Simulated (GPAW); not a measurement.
# Energy-loss spectra of NaH at finite momentum

What would EELS show for NaH at finite q?

Calculated with GPAW 26.7.0; DFT, LDA, plane-wave PAW (GPAW data sets), scalar-relativistic, RPA, finite momentum transfer.

## 1. The structure

The structure is cubic, space group Fm-3m (No. 225). Conventional cell: a = 4.880 Å, b = 4.880 Å, c = 4.880 Å, α = 90.00°, β = 90.00°, γ = 90.00°. Nearest to Na lie 6 H at 2.44 Å. Nearest to H lie 6 Na at 2.44 Å. Farther neighbours are not listed.

## 2. Ground state

The self-consistent density comes first; it also tells whether there is a gap, which decides the occupations and the need for a Drude term.

This step: DFT, LDA, plane-wave PAW (GPAW data sets), scalar-relativistic, ground state (GPAW 26.7.0).

File gs.py:

```python
from ase import Atoms
from ase.dft.bandgap import bandgap
from gpaw import GPAW, PW, FermiDirac

atoms = Atoms(['Na', 'H'],
              cell=[[0.000000000000, 2.440000000000, 2.440000000000],
                    [2.440000000000, 0.000000000000, 2.440000000000],
                    [2.440000000000, 2.440000000000, 0.000000000000]],
              scaled_positions=[[0.000000000000, 0.000000000000, 0.000000000000],
                                [0.500000000000, 0.500000000000, 0.500000000000]],
              pbc=[True, True, True])
atoms.calc = GPAW(mode=PW(500), xc='LDA', kpts={'size': (8, 8, 8), 'gamma': True},
                  occupations=FermiDirac(0.05), maxiter=150, txt='gs.txt')
print('energy (eV)', atoms.get_potential_energy())
print('Fermi level (eV)', atoms.calc.get_fermi_level())
print('valence electrons', atoms.calc.get_number_of_electrons())
print('gap (eV)', bandgap(atoms.calc, output=None)[0])
print('direct gap (eV)', bandgap(atoms.calc, direct=True, output=None)[0])
atoms.calc.write('gs.gpw')
```

Started as:

```
> OMP_NUM_THREADS=1 python gs.py
```

Numbers of over 12 decimals in the logs are rounded to 6 here.

What it wrote:

```text
__  _  _
 | _ |_)|_||  |
 |__||  | ||/\| - 26.7.0

Versions:
  Python: 3.12.14
  ASE:    3.29.0
  Numpy:  2.5.5
  Scipy:  1.18.1
  Libxc:  7.0.0

Input parameters:
  mode=PW(ecut=500.0),
  kpts=MonkhorstPack(size=(8, 8, 8), gamma=True),
  maxiter=150,
  occupations=Occupations(name='fermi-dirac', width=0.05, fixmagmom=False),
  xc=XC(name='LDA')

Diagonalizing LCAO Hamiltonian
Converting LCAO to pw mode

[...]
|          6 |        14.596 |     0.000 |
|          7 |        14.596 |     0.000 |

Gap: 3.365 eV
Transition (v -> c):
  (s=0, k=16, n=3, [0.50, 0.25, -0.25]) -> (s=0, k=28, n=4, [0.50, 0.50, 0.50])
Direct/indirect transitions are different
Direct gap: 4.262 eV
Transition at: (s=0, k=28, n=3, [0.50, 0.50, 0.50])

--- standard output ---
energy (eV) -5.387490
Fermi level (eV) -0.136337
valence electrons 8.0
gap (eV) 3.365266
direct gap (eV) 4.262343
[key lines of the parts left out:]
Converged in 7 steps
Free energy:      -5.387490
dipole moment: (-4.597727, -4.597727, -4.597727)  # |e|*Ang
```

Wall time 4.2 s (1 thread of Arm Neoverse V1, shared host); peak memory 0.12 GiB.

Numbers from this step:

- energy: -5.387 eV
- Fermi energy: -0.1363 eV
- gap on the k-mesh: 3.365 eV
- direct gap on the mesh: 4.262 eV
- electrons: 8

There is a gap, 3.37 eV on this mesh (points off the mesh can give less).

## 3. Bands for the response

At the fixed density, many empty bands are solved on the mesh of the response, since the spectrum sums over them.

This step: DFT, LDA, plane-wave PAW (GPAW data sets), scalar-relativistic, bands at fixed density (GPAW 26.7.0).

File nscf.py:

```python
from ase.dft.bandgap import bandgap
from gpaw import GPAW, FermiDirac

calc = GPAW('gs.gpw').fixed_density(kpts={'size': (14, 14, 14), 'gamma': True}, nbands=27, convergence={'bands': 21},
                                    occupations=FermiDirac(0.001), txt='nscf.txt')
print('gap (eV)', bandgap(calc, output=None)[0])
print('direct gap (eV)', bandgap(calc, direct=True, output=None)[0])
print('top band over the Fermi level (eV)', min(calc.get_eigenvalues(kpt=k)[20] for k in range(len(calc.get_ibz_k_points()))) - calc.get_fermi_level())
calc.write('full.gpw', mode='all')
```

Started as:

```
> OMP_NUM_THREADS=1 python nscf.py
```

What it wrote:

```text
Diagonalizing LCAO Hamiltonian
Converting LCAO to pw mode
convergence criteria:
- Maximum integral of absolute [eigenst]ate change: 4e-08 eV^2 / valence electron
maximum number of iterations: 150

SCF iterations
|iter     |      energy | eigst |  dens |
|iter:   1||             | +3.49 |       |
|iter:   2||             | +1.57 |       |
|iter:   3||             | -1.13 |       |
|iter:   4||             | -2.88 |       |
|iter:   5||             | -4.84 |       |
|iter:   6||             | -6.36 |       |
|iter:   7||             | -7.12 |       |
|iter:   8||             | -7.75c|       |
SCF steps: 8
  __  _  _
 | _ |_)|_||  |
 |__||  | ||/\| - 26.7.0

Versions:
  Python: 3.12.14
  ASE:    3.29.0
  Numpy:  2.5.5
  Scipy:  1.18.1
  Libxc:  7.0.0

Input parameters:
  mode=PW(ecut=500.0),
  convergence={'bands': 21},
  gpts=array([18, 18, 18]),
  kpts=MonkhorstPack(size=(14, 14, 14), gamma=True),
  maxiter=150,
  nbands=27,
  occupations=Occupations(name='fermi-dirac', width=0.001, fixmagmom=False),
  parallel={},
  xc=XC(name='LDA')

--- standard output ---
gap (eV) 3.375187
direct gap (eV) 4.262343
top band over the Fermi level (eV) 33.825009
```

The job ended after 32 s (1 thread; peak memory 0.17 GiB).

Numbers from this step:

- gap on the k-mesh: 3.375 eV

## 4. Loss at finite momentum

At finite momentum transfer the loss function −Im 1/ε shows plasmons and single-particle transitions.

This step: DFT, LDA, plane-wave PAW (GPAW data sets), scalar-relativistic, RPA, finite momentum transfer (GPAW 26.7.0).

File eels.py:

```python
import numpy as np
from gpaw.response.df import DielectricFunction

df = DielectricFunction('full.gpw', frequencies={'type': 'nonlinear', 'domega0': 0.03, 'omega2': 8},
                        ecut=30,
                        eta=0.1,
                        nbands=21,
                        txt='df.txt')
for i, q_c in enumerate([[0.0714285714, 0.0000000000, 0.0000000000], [0.2142857143, 0.0000000000, 0.0000000000], [0.3571428571, 0.0000000000, 0.0000000000], [0.5000000000, 0.0000000000, 0.0000000000]]):
    df.get_eels_spectrum(xc='RPA', q_c=np.array(q_c), filename=f'eels_{i}.csv')
```

Started as:

```
> OMP_NUM_THREADS=1 python eels.py
```

What it wrote:

```text
Using integrator: PointIntegrator
NonLinearFrequencyDescriptor(from 0.000 to 65.973 eV, 499 points)
Nonperiodic BCs:  [False False False]
Using integrator: PointIntegrator
NonLinearFrequencyDescriptor(from 0.000 to 65.973 eV, 499 points)
Nonperiodic BCs:  [False False False]

Calculating chi0 body with:
    Ground state adapter containing:
    Number of spins: 1
    Number of kpoints: 2744
    Number of irreducible kpoints: 104
    Number of completely occupied states: 4
    Number of partially occupied states: 4

    Linear response parametrization:
    q_c: [0.0714285714, 0.0, 0.0]
    Number of frequency points: 499
    Planewave cutoff: 30.0
    Number of bands: 21
    Number of planewaves: 15
    Broadening (eta): 0.1

Integrating chi0 body.

Symmetries of q_c:
    Direct symmetries (Uq -> q): 6
    Indirect symmetries (TUq -> q): 0
In total 6 allowed symmetries.

560 groups of equivalent kpoints. 79.591837% reduction.

Integral kind: spectral function
```

Elapsed: 29 s, on 1 thread; peak memory 0.17 GiB.

This step gave:

| Item | Value |
| --- | --- |
| centre of weight of the strongest loss peak in the window | 10.66 eV |

The loss function −Im 1/ε(q,E) has structure finer than the step of the table below, so its rows give means over 1 eV, whole bins alone (the curve runs from 0 to 29.9 eV). Peaks (eV: height): q = 0.16 Å⁻¹ 9.2: 1.46, 10.2: 1.63, 11.2: 1.68, 12.9: 1.15; q = 0.48 Å⁻¹ 9.5: 1.16, 10.6: 1.38, 11.9: 1.63, 12.7: 1.28; q = 0.80 Å⁻¹ 10.4: 0.957, 12.4: 1.17, 13.6: 1.19, 14.7: 1.15; q = 1.11 Å⁻¹ 10.4: 0.686, 15.0: 1.20.

The momentum lies along (-0.58, 0.58, 0.58). Loss function −Im 1/ε(q,E) against energy loss; means over each step:

```tsv
energy loss (eV)	q = 0.16 Å⁻¹	q = 0.48 Å⁻¹	q = 0.80 Å⁻¹	q = 1.11 Å⁻¹
1	0.00139	0.00121	9.9e-4	7.9e-4
2	0.00307	0.00267	0.00223	0.00178
3	0.00568	0.00509	0.00468	0.00388
4	0.0164	0.0219	0.0271	0.0244
5	0.0903	0.0807	0.0909	0.0749
6	0.236	0.164	0.152	0.164
7	0.416	0.333	0.191	0.148
8	0.793	0.634	0.400	0.284
9	1.17	0.914	0.621	0.391
10	1.44	1.13	0.764	0.486
11	1.44	1.29	0.865	0.589
12	1.23	1.30	1.04	0.582
13	0.904	1.07	1.06	0.618
14	0.669	0.838	1.11	0.902
15	0.520	0.654	0.907	1.06
16	0.295	0.353	0.551	0.822
17	0.229	0.250	0.303	0.468
18	0.136	0.153	0.227	0.357
19	0.0989	0.133	0.218	0.398
20	0.103	0.145	0.223	0.305
21	0.165	0.176	0.191	0.237
22	0.155	0.155	0.145	0.159
23	0.124	0.126	0.118	0.120
24	0.109	0.111	0.0908	0.0905
25	0.0834	0.0801	0.0670	0.0617
26	0.0947	0.0901	0.0756	0.0699
27	0.145	0.141	0.130	0.124
28	0.113	0.110	0.0987	0.0984
29	0.106	0.100	0.0909	0.0913
```

## 5. Loss with ALDA

ALDA on top of RPA lets exchange and correlation respond too.

This step: DFT, LDA, plane-wave PAW (GPAW data sets), scalar-relativistic, linear-response TDDFT with the ALDA kernel, finite momentum transfer (GPAW 26.7.0).

File eels.py:

```python
import numpy as np
from gpaw.response.df import DielectricFunction

df = DielectricFunction('full.gpw', frequencies={'type': 'nonlinear', 'domega0': 0.03, 'omega2': 8},
                        ecut=30,
                        eta=0.1,
                        nbands=21,
                        txt='df.txt')
for i, q_c in enumerate([[0.2857142857, 0.0000000000, 0.0000000000], [0.5000000000, 0.0000000000, 0.0000000000]]):
    df.get_eels_spectrum(xc='ALDA', q_c=np.array(q_c), filename=f'eels_{i}.csv')
```

Started as:

```
> OMP_NUM_THREADS=1 python eels.py
```

What it wrote:

```text
Using integrator: PointIntegrator
NonLinearFrequencyDescriptor(from 0.000 to 65.973 eV, 499 points)
Nonperiodic BCs:  [False False False]
Using integrator: PointIntegrator
NonLinearFrequencyDescriptor(from 0.000 to 65.973 eV, 499 points)
Nonperiodic BCs:  [False False False]

Calculating chi0 body with:
    Ground state adapter containing:
    Number of spins: 1
    Number of kpoints: 2744
    Number of irreducible kpoints: 104
    Number of completely occupied states: 4
    Number of partially occupied states: 4

    Linear response parametrization:
    q_c: [0.2857142857, 0.0, 0.0]
    Number of frequency points: 499
    Planewave cutoff: 30.0
    Number of bands: 21
    Number of planewaves: 11
    Broadening (eta): 0.1

Integrating chi0 body.

Symmetries of q_c:
    Direct symmetries (Uq -> q): 6
    Indirect symmetries (TUq -> q): 0
In total 6 allowed symmetries.

560 groups of equivalent kpoints. 79.591837% reduction.

Integral kind: spectral function
```

It took 14 s on 1 thread; peak memory 0.2 GiB.

Numbers from this step:

* centre of weight of the strongest loss peak in the window: 11.63 eV

The loss function −Im 1/ε(q,E) has structure finer than the step of the table below, so its rows give means over 1 eV, whole bins alone (the curve runs from 0 to 29.9 eV). Peaks (eV: height): q = 0.64 Å⁻¹ 10.1: 1.38, 11.6: 1.77; q = 1.11 Å⁻¹ 10.4: 0.909, 13.6: 1.16, 14.3: 1.17.

The momentum lies along (-0.58, 0.58, 0.58). Table of loss function −Im 1/ε(q,E) by energy loss; means over each step:

```tsv
energy loss (eV)	q = 0.64 Å⁻¹	q = 1.11 Å⁻¹
1	0.00127	0.00103
2	0.00285	0.00234
3	0.00570	0.00511
4	0.0303	0.0317
5	0.108	0.104
6	0.149	0.223
7	0.317	0.219
8	0.629	0.451
9	0.919	0.574
10	1.18	0.677
11	1.33	0.726
12	1.49	0.768
13	1.25	0.821
14	0.937	1.08
15	0.562	0.912
16	0.319	0.634
17	0.197	0.362
18	0.140	0.290
19	0.132	0.334
20	0.146	0.241
21	0.130	0.192
22	0.0969	0.133
23	0.0762	0.104
24	0.0573	0.0797
25	0.0412	0.0565
26	0.0693	0.0702
27	0.139	0.131
28	0.104	0.101
29	0.0918	0.0930
```

## 6. Outcome

- centre of weight of the strongest loss peak in the window (loss at finite momentum, q = 0.16 per Å): 10.7 eV
- centre of weight of the strongest loss peak in the window (loss with ALDA, q = 0.64 per Å): 11.6 eV

In words: At q = 0.16 Å⁻¹ the loss function has distinct maxima near 9.1 eV, 10.2 eV, 11.2 eV and 12.9 eV. Heights and fine structure depend on the k-mesh and the broadening typed. The window ends at 30 eV, and stronger loss can lie above it. Excitons are missing, and the LDA gap sets the onset of loss too low as a rule.

[Machine, clock and banner lines and Python warnings are left out of the logs.]

[Logs are printed without paths, hosts, clocks, repeated set-up lines and the standing remarks that a program may print on its own settings, such as how far it seeks lower states.]

[Hosts, paths, dates, database ids (printed as entryN), source tags and the programs' standing remarks are cut or masked in the printed files.]
